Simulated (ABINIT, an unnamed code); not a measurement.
**How the form of the self-energy moves the gap of CsNbN2 (Fd-3m)**

How much does the gap of CsNbN2 (Fd-3m) depend on the approximation to the self-energy?

Calculated with ABINIT 10.8.3; PBEsol and many-body steps on it, plane waves.

**1. The structure**

Symmetry: Fd-3m, No. 227, cubic system. Conventional cell: a = 8.962 Å, b = 8.962 Å, c = 8.962 Å, α = 90.00°, β = 90.00°, γ = 90.00°. Nearest to Cs lie 12 N at 3.72 Å and 4 Cs at 3.88 Å and 4 Nb at 3.88 Å. Nb has 4 N at 1.94 Å nearest. Nearest to N lie 2 Nb at 1.94 Å and 6 Cs at 3.72 Å. Farther neighbours and most contacts between anions are not listed.

Structure file:

```cif
data_structure
_symmetry_space_group_name_H-M 'P 1'
_symmetry_Int_Tables_number 1
_cell_length_a 6.3373
_cell_length_b 6.3373
_cell_length_c 6.3373
_cell_angle_alpha 60.000
_cell_angle_beta 60.000
_cell_angle_gamma 60.000
_cell_volume 179.97
loop_
_atom_site_label
_atom_site_type_symbol
_atom_site_fract_x
_atom_site_fract_y
_atom_site_fract_z
_atom_site_occupancy
Cs1 Cs 0.25000 0.25000 0.25000 1
Cs2 Cs 0.00000 0.00000 0.00000 1
Nb3 Nb 0.75000 0.75000 0.75000 1
Nb4 Nb 0.50000 0.50000 0.50000 1
N5 N 0.62500 0.62500 0.62500 1
N6 N 0.12500 0.62500 0.62500 1
N7 N 0.62500 0.12500 0.62500 1
N8 N 0.62500 0.62500 0.12500 1
```

The cell and positions are those that the Materials Project relaxed with its own functionals (PBE, PBE+U or r2SCAN), kept fixed. Spin-orbit coupling is left out unless a step names it.

**2. Empty states on the mesh, 2×2×2 mesh, 556 bands**

This step: ABINIT 10.8.3; DFT, PBEsol, plane waves, norm-conserving pseudopotentials.

The sums over transitions need many empty states on a uniform mesh; this step solves for them.

run.abi reads:

```
acell 3*1.0 Angstrom
rprim 
  -0.000000000000 4.481159291200 4.481159291200
  4.481159291200 -0.000000000000 4.481159291200
  4.481159291200 4.481159291200 -0.000000000000
ntypat 3
znucl 55 41 7
natom 8
typat 1 1 2 2 3 3 3 3
xred 
  0.250000000000 0.250000000000 0.250000000000
  0.000000000000 0.000000000000 -0.000000000000
  0.750000000000 0.750000000000 0.750000000000
  0.500000000000 0.500000000000 0.500000000000
  0.625000000000 0.625000000000 0.625000000000
  0.125000000000 0.625000000000 0.625000000000
  0.625000000000 0.125000000000 0.625000000000
  0.625000000000 0.625000000000 0.125000000000
pp_dirpath "pseudos"
pseudos "Cs.upf, Nb.upf, N.upf"
ecut 37
ngkpt 2 2 2
nshiftk 1
shiftk 0 0 0
kptopt 1
chksymbreak 0
iscf -2
irdden 1
istwfk *1
nband 556
nbdbuf 50
tolwfr 1e-09
nstep 60
prtvol 0
indata_prefix "in"
outdata_prefix "out"
tmpdata_prefix "tmp"
```

Started as:

```console
> OMP_NUM_THREADS=1 mpirun -n 3 abinit run.abi > log
```

Numbers of over 12 decimals in the logs are rounded to 6 here.

Output:

```text
.Version 10.8.3 of ABINIT. v10.8.2 released Aug 2026.

 Symmetries : space group Fd -3 m (#227); Bravais cF (face-center cubic)
[... echo of the input left out ...]
== DATASET  1 ==================================================================
-   mpi_nproc: 3, omp_nthreads: 1 (-1 if OMP is not activated)

--- !DatasetInfo
iteration_state: {dtset: 1, }
dimensions: {natom: 8, nkpt: 3, mband: 556, nsppol: 1, nspinor: 1, nspden: 1, mpw: 13107, }
cutoff_energies: {ecut:  37.0, pawecutdg:  -1.0, }
[...]
3.96753    3.96781    3.96782    3.97465    3.97466    3.97472    3.97624    3.97740
   3.97742    3.97744    3.97754    3.97756    3.97762    3.98234    4.03027    4.03120
   4.03249    4.03357    4.03663    4.03819
 prteigrs : prtvol=0 or 1, do not print more k-points.

== END DATASET(S) ==============================================================
================================================================================

 -outvars: echo values of variables after computation  --------
            nband         556
             nkpt           3
          spgroup         227
 [... the other variables as echoed above ...]

 Calculation completed.
```

Elapsed: 26 min, on 3 MPI ranks of Intel Xeon Platinum 8259CL at 2.50GHz (Skylake/Cascade Lake), shared host; peak memory 0.79 GiB.

Numbers from this step:

* gap: 1.589 eV
* k of the valence top: 0.5, 0, 0
* k of the conduction bottom: 0, 0, 0
* least direct gap: 1.602 eV
* k points computed: 3
* lowest point of the top converged band, above the valence top: 98.9455 eV

On this mesh the gap is 1.589 eV.

The density comes from a self-consistent run that is not shown.

**3. Screening, 2×2×2 mesh, 225 bands, screening to 141.5 eV**

The RPA dielectric matrix is built and inverted for each q.

This step: RPA screening on PBEsol, plane waves, norm-conserving pseudopotentials.

Changes to run.abi since step 2:

```diff
@@ -26,10 +26,11 @@
 chksymbreak 0
-iscf -2
-irdden 1
 istwfk *1
-nband 556
-nbdbuf 50
-tolwfr 1e-09
-nstep 60
-prtvol 0
+occopt 1
+irdwfk 1
+optdriver 3
+nband 225
+ecuteps 5.2
+inclvkb 2
+awtr 1
+symchi 1
 indata_prefix "in"
```

Started as:

```console
> OMP_NUM_THREADS=1 mpirun -n 4 abinit run.abi > log
```

Output:

```text
.Version 10.8.3 of ABINIT. v10.8.2 released Aug 2026.

 Symmetries : space group Fd -3 m (#227); Bravais cF (face-center cubic)
[... echo of the input left out ...]
== DATASET  1 ==================================================================
-   mpi_nproc: 4, omp_nthreads: 1 (-1 if OMP is not activated)

--- !DatasetInfo
iteration_state: {dtset: 1, }
dimensions: {natom: 8, nkpt: 3, mband: 225, nsppol: 1, nspinor: 1, nspden: 1, mpw: 13107, }
cutoff_energies: {ecut:  37.0, pawecutdg:  -1.0, }
electrons: {nelect:   6.40000000E+01, charge:   0.00000000E+00, occopt:   1.00000000E+00, tsmear:   1.00000000E-02, }

 SCREENING: Calculation of the susceptibility and dielectric matrices

 Based on a program developped by R.W. Godby, V. Olevano, G. Onida, and L. Reining.
 Incorporated in ABINIT by V. Olevano, G.-M. Rignanese, and M. Torrent.
.Using double precision arithmetic ; gwpc =  8

[... cell and pseudopotentials left out ...]
--------------------------------------------------------------------------------

 ==== K-mesh for the wavefunctions ====
 Number of points in the irreducible wedge :     3
[... list of points left out ...]
 Together with 48 symmetry operations and time-reversal symmetry
 yields     8 points in the full Brillouin Zone.

 ==== Q-mesh for the screening function ====
 Number of points in the irreducible wedge :     3
[... list of points left out ...]
 Together with 48 symmetry operations and time-reversal symmetry
 yields     8 points in the full Brillouin Zone.

 setmesh: FFT mesh size selected  =    48x   48x   48
          total number of points  =       110592

 vcoul_init : cutoff-mode = AUXILIARY_FUNCTION
 q-points for optical limit:   1
     1)      0.000010    0.000020    0.000030

- screening: taking advantage of time-reversal symmetry
- Maximum band index for partially occupied states nbvw = 32
- Remaining bands to be divided among processors   nbcw = 193
- Number of bands treated by each node ~48

 Number of electrons calculated from density =   64.0000; Expected =   64.0000
 average of density, n =  0.052697
 r_s =    1.6547
 omega_plasma =   22.1435 [eV]

 calculating chi0 at frequencies [eV] :
  1    0.000000E+00    0.000000E+00
  2    0.000000E+00    2.214352E+01

--------------------------------------------------------------------------------
  q-point number  1        q = ( 0.000000, 0.000000, 0.000000) [r.l.u.]
--------------------------------------------------------------------------------
[... chi0 elements left out ...]
 For q-point:  0.000010 0.000020 0.000030
  dielectric constant =  13.5131
  dielectric constant without local fields =  14.7387

  Average fulfillment of the sum rule on Im[epsilon] for q-point    1 :     71.31  [%]
[... wings left out ...]
  q-point number  2        q = ( 0.500000, 0.000000, 0.000000) [r.l.u.]
--------------------------------------------------------------------------------
[... chi0 elements left out ...]
  Average fulfillment of the sum rule on Im[epsilon] for q-point    2 :     76.80  [%]

 [... 1 further q-points ...]
```

It took 3.4 min on 4 MPI ranks; peak memory 3.2 GiB; 14 min of CPU time.

This step gave:

- ε∞ with local fields, on this mesh, along the program's q direction: 13.51
- the same without local fields: 14.74
- plasma frequency: 22.14 eV
- plane waves in the screening matrix: 701

Local fields lower ε∞ by 8 %. On a Γ-centred mesh this coarse the value itself is usually too large, while a short band sum pulls it down.

**4. G0W0, Godby-Needs plasmon pole**

The self-energy is evaluated for the states that the input lists, and the levels follow from it, in one-shot runs by the linearised quasiparticle equation.

This step: G0W0 on PBEsol, plane waves, norm-conserving pseudopotentials.

Changes to run.abi since step 3:

```diff
@@ -29,8 +29,17 @@
 irdwfk 1
-optdriver 3
+optdriver 4
 nband 225
+gwcalctyp 0
+ecutsigx 37
+symsigma 1
+nkptgw 2
+kptgw 
+  0.5000000000 0.0000000000 0.0000000000
+  0.0000000000 0.0000000000 0.0000000000
+bdgw 
+  30 34
+  30 34
 ecuteps 5.2
-inclvkb 2
-awtr 1
-symchi 1
+irdscr 1
+ppmodel 1
 indata_prefix "in"
```

Output:

```text
.Version 10.8.3 of ABINIT. v10.8.2 released Aug 2026.

 Symmetries : space group Fd -3 m (#227); Bravais cF (face-center cubic)
[... echo of the input left out ...]
== DATASET  1 ==================================================================
-   mpi_nproc: 4, omp_nthreads: 1 (-1 if OMP is not activated)

--- !DatasetInfo
iteration_state: {dtset: 1, }
dimensions: {natom: 8, nkpt: 3, mband: 225, nsppol: 1, nspinor: 1, nspden: 1, mpw: 13107, }
cutoff_energies: {ecut:  37.0, pawecutdg:  -1.0, }
electrons: {nelect:   6.40000000E+01, charge:   0.00000000E+00, occopt:   1.00000000E+00, tsmear:   1.00000000E-02, }

 SIGMA: Calculation of the GW corrections

 Based on a program developped by R.W. Godby, V. Olevano, G. Onida, and L. Reining.
 Incorporated in ABINIT by V. Olevano, G.-M. Rignanese, and M. Torrent.
.Using double precision arithmetic ; gwpc =  8

[... cell and pseudopotentials left out ...]
--------------------------------------------------------------------------------

 ==== K-mesh for the wavefunctions ====
 Number of points in the irreducible wedge :     3
[... list of points left out ...]
 Together with 48 symmetry operations and time-reversal symmetry
 yields     8 points in the full Brillouin Zone.

 ==== Q-mesh for screening function ====
 Number of points in the irreducible wedge :     3
[... list of points left out ...]
 Together with 48 symmetry operations and time-reversal symmetry
 yields     8 points in the full Brillouin Zone.

 vcoul_init : cutoff-mode = AUXILIARY_FUNCTION
 q-points for optical limit:   1
     1)      0.000010    0.000020    0.000030
 setmesh: FFT mesh size selected  =    72x   72x   72
          total number of points  =       373248

 Number of electrons calculated from density =   64.0000; Expected =   64.0000
 average of density, n =  0.052697
 r_s =    1.6547
 omega_plasma =   22.1435 [eV]

 === KS Band Gaps ===
  >>>> For spin  1
   Minimum direct gap =   1.6023 [eV], located at k-point      :   0.0000  0.0000  0.0000
   Fundamental gap    =   1.5889 [eV], Top of valence bands at :   0.5000  0.0000  0.0000
                                       Bottom of conduction at :   0.0000  0.0000  0.0000
 SIGMA fundamental parameters:
 PLASMON POLE MODEL  1
 number of plane-waves for SigmaX                13107
 number of plane-waves for SigmaC and W            701
 number of plane-waves for wavefunctions         13107
 number of bands                                   225
 number of independent spin polarizations            1
 number of spinorial components                      1
 number of k-points in IBZ                           3
 number of q-points in IBZ                           3
 number of symmetry operations                      48
 number of k-points in BZ                            8
 number of q-points in BZ                            8
 number of frequencies for dSigma/dE                 9
 frequency step for dSigma/dE [eV]                0.25
 number of omega for Sigma on real axis              0
 max omega for Sigma on real axis  [eV]           0.00
 zcut for avoiding poles [eV]                     0.10

 EPSILON^-1 parameters (SCR file):
 dimension of the eps^-1 matrix on file            701
 dimension of the eps^-1 matrix used               701
 number of plane-waves for wavefunctions         13107
 number of bands                                   225
 number of q-points in IBZ                           3
 number of frequencies                               2
 number of real frequencies                          1
 number of imag frequencies                          1

 matrix elements of self-energy operator (all in [eV])

 Perturbative Calculation

--- !SelfEnergy_ee
iteration_state: {dtset: 1, }
kpoint     : [   0.500,    0.000,    0.000, ]
spin       : 1
KS_gap     :    2.084
QP_gap     :    2.828
Delta_QP_KS:    0.744
data: !SigmaeeData |
     Band     E0 <VxcDFT>   SigX SigC(E0)      Z dSigC/dE  Sig(E)    E-E0       E
       30   4.094 -14.960 -17.906   3.228   0.760  -0.316 -14.746   0.214   4.308
       31   4.094 -14.960 -17.906   3.228   0.760  -0.316 -14.746   0.214   4.308
       32   4.981 -16.049 -18.663   3.126   0.752  -0.330 -15.664   0.384   5.366
       33   7.065 -14.842  -9.572  -3.849   0.794  -0.259 -13.713   1.128   8.194
       34   7.065 -14.842  -9.572  -3.849   0.794  -0.259 -13.713   1.128   8.194

--- !SelfEnergy_ee
iteration_state: {dtset: 1, }
kpoint     : [   0.000,    0.000,    0.000, ]
spin       : 1
KS_gap     :    1.602
QP_gap     :    2.431
Delta_QP_KS:    0.829
data: !SigmaeeData |
     Band     E0 <VxcDFT>   SigX SigC(E0)      Z dSigC/dE  Sig(E)    E-E0       E
       30   4.968 -16.009 -18.622   3.120   0.752  -0.329 -15.627   0.381   5.349
       31   4.968 -16.009 -18.622   3.120   0.752  -0.329 -15.627   0.381   5.349
       32   4.968 -16.009 -18.622   3.120   0.752  -0.329 -15.627   0.381   5.349
       33   6.570 -15.604 -10.197  -3.873   0.789  -0.267 -14.393   1.210   7.781
       34   6.570 -15.604 -10.197  -3.873   0.789  -0.267 -14.393   1.210   7.781

== END DATASET(S) ==============================================================
================================================================================

 -outvars: echo values of variables after computation  --------
           etotal      0.0000000000E+00
            nband         225
             nkpt           3
          spgroup         227
 [... the other variables as echoed above ...]

 Calculation completed.
```

Elapsed: 97 s, on 4 MPI ranks; peak memory 2.5 GiB.

Numbers from this step:

- G0W0 gap on the points computed: 2.415 eV
- starting gap on the mesh: 1.589 eV
- k of the valence top: 0.5, 0, 0
- k of the conduction bottom: 0, 0, 0
- Z at the valence top: 0.752
- Z at the conduction bottom: 0.789
- least direct G0W0 gap on the computed points: 2.432 eV

The gap on the mesh goes from 1.59 eV to 2.42 eV, a correction of +0.83 eV.

**5. G0W0, von der Linden-Horsch plasmon pole**

Changes to run.abi since step 4:

```diff
@@ -43,3 +43,3 @@
 irdscr 1
-ppmodel 1
+ppmodel 3
 indata_prefix "in"
```

Output:

```text
.Version 10.8.3 of ABINIT. v10.8.2 released Aug 2026.

 Symmetries : space group Fd -3 m (#227); Bravais cF (face-center cubic)
[... echo of the input left out ...]
== DATASET  1 ==================================================================
-   mpi_nproc: 4, omp_nthreads: 1 (-1 if OMP is not activated)

--- !DatasetInfo
iteration_state: {dtset: 1, }
dimensions: {natom: 8, nkpt: 3, mband: 225, nsppol: 1, nspinor: 1, nspden: 1, mpw: 13107, }
cutoff_energies: {ecut:  37.0, pawecutdg:  -1.0, }
electrons: {nelect:   6.40000000E+01, charge:   0.00000000E+00, occopt:   1.00000000E+00, tsmear:   1.00000000E-02, }

 SIGMA: Calculation of the GW corrections

 Based on a program developped by R.W. Godby, V. Olevano, G. Onida, and L. Reining.
 Incorporated in ABINIT by V. Olevano, G.-M. Rignanese, and M. Torrent.
.Using double precision arithmetic ; gwpc =  8

[... cell and pseudopotentials left out ...]
--------------------------------------------------------------------------------

 ==== K-mesh for the wavefunctions ====
 Number of points in the irreducible wedge :     3
[... list of points left out ...]
 Together with 48 symmetry operations and time-reversal symmetry
 yields     8 points in the full Brillouin Zone.

 ==== Q-mesh for screening function ====
 Number of points in the irreducible wedge :     3
[... list of points left out ...]
 Together with 48 symmetry operations and time-reversal symmetry
 yields     8 points in the full Brillouin Zone.

 vcoul_init : cutoff-mode = AUXILIARY_FUNCTION
 q-points for optical limit:   1
     1)      0.000010    0.000020    0.000030
 setmesh: FFT mesh size selected  =    72x   72x   72
          total number of points  =       373248

 Number of electrons calculated from density =   64.0000; Expected =   64.0000
[...]
number of omega for Sigma on real axis              0
 max omega for Sigma on real axis  [eV]           0.00
 zcut for avoiding poles [eV]                     0.10

 EPSILON^-1 parameters (SCR file):
 dimension of the eps^-1 matrix on file            701
 dimension of the eps^-1 matrix used               701
 number of plane-waves for wavefunctions         13107
 number of bands                                   225
 number of q-points in IBZ                           3
 number of frequencies                               2
 number of real frequencies                          1
 number of imag frequencies                          1

 matrix elements of self-energy operator (all in [eV])

 Perturbative Calculation

--- !SelfEnergy_ee
iteration_state: {dtset: 1, }
kpoint     : [   0.500,    0.000,    0.000, ]
spin       : 1
KS_gap     :    2.084
QP_gap     :    2.883
Delta_QP_KS:    0.799
data: !SigmaeeData |
     Band     E0 <VxcDFT>   SigX SigC(E0)      Z dSigC/dE  Sig(E)    E-E0       E
       30   4.094 -14.960 -17.906   2.933   0.820  -0.219 -14.970  -0.010   4.084
       31   4.094 -14.960 -17.906   2.933   0.820  -0.219 -14.970  -0.010   4.084
       32   4.981 -16.049 -18.663   2.878   0.812  -0.231 -15.834   0.214   5.196
[...]
--- !SelfEnergy_ee
iteration_state: {dtset: 1, }
kpoint     : [   0.000,    0.000,    0.000, ]
spin       : 1
KS_gap     :    1.602
QP_gap     :    2.499
Delta_QP_KS:    0.897
data: !SigmaeeData |
     Band     E0 <VxcDFT>   SigX SigC(E0)      Z dSigC/dE  Sig(E)    E-E0       E
[...]
33   6.570 -15.604 -10.197  -4.081   0.834  -0.199 -14.498   1.106   7.676
       34   6.570 -15.604 -10.197  -4.081   0.834  -0.199 -14.498   1.106   7.676

== END DATASET(S) ==============================================================
================================================================================

 -outvars: echo values of variables after computation  --------
           etotal      0.0000000000E+00
            nband         225
             nkpt           3
          spgroup         227
 [... the other variables as echoed above ...]

 Calculation completed.
```

It took 92 s on 4 MPI ranks; peak memory 2.3 GiB.

Numbers from this step:

* G0W0 gap on the points computed: 2.480 eV
* starting gap on the mesh: 1.589 eV
* k of the valence top: 0.5, 0, 0
* k of the conduction bottom: 0, 0, 0
* Z at the valence top: 0.812
* Z at the conduction bottom: 0.834
* least direct G0W0 gap on the computed points: 2.499 eV

Against G0W0 in ABINIT (2×2×2 mesh, 225 bands, screening to 141.5 eV, Godby-Needs plasmon pole), the gap moves by +0.065 eV.

[end of part 1 of 2]

[Paths, hosts, dates, memory and timing lines, banners, echoed tables and standing remarks are left out of the program output.]

[Logs are printed without paths, hosts, clocks, repeated set-up lines and the standing remarks that a program may print on its own settings, such as how far it seeks lower states.]

[Runs of the session that timed out or met a known fault of the program may be left out.]

[Hosts, paths, dates, database ids (printed as entryN), source tags and the programs' standing remarks are cut or masked in the printed files.]

[G0W0 gaps are taken among the corrected bands and points alone; a level outside them can change the order at an edge.]

[Where the unnamed code stands beside ABINIT at settings called matched, ABINIT's density can come from a denser mesh and the files from another edition; pairs whose starting gaps differed by over 0.03 eV were left out, so agreement reads better than it is.]
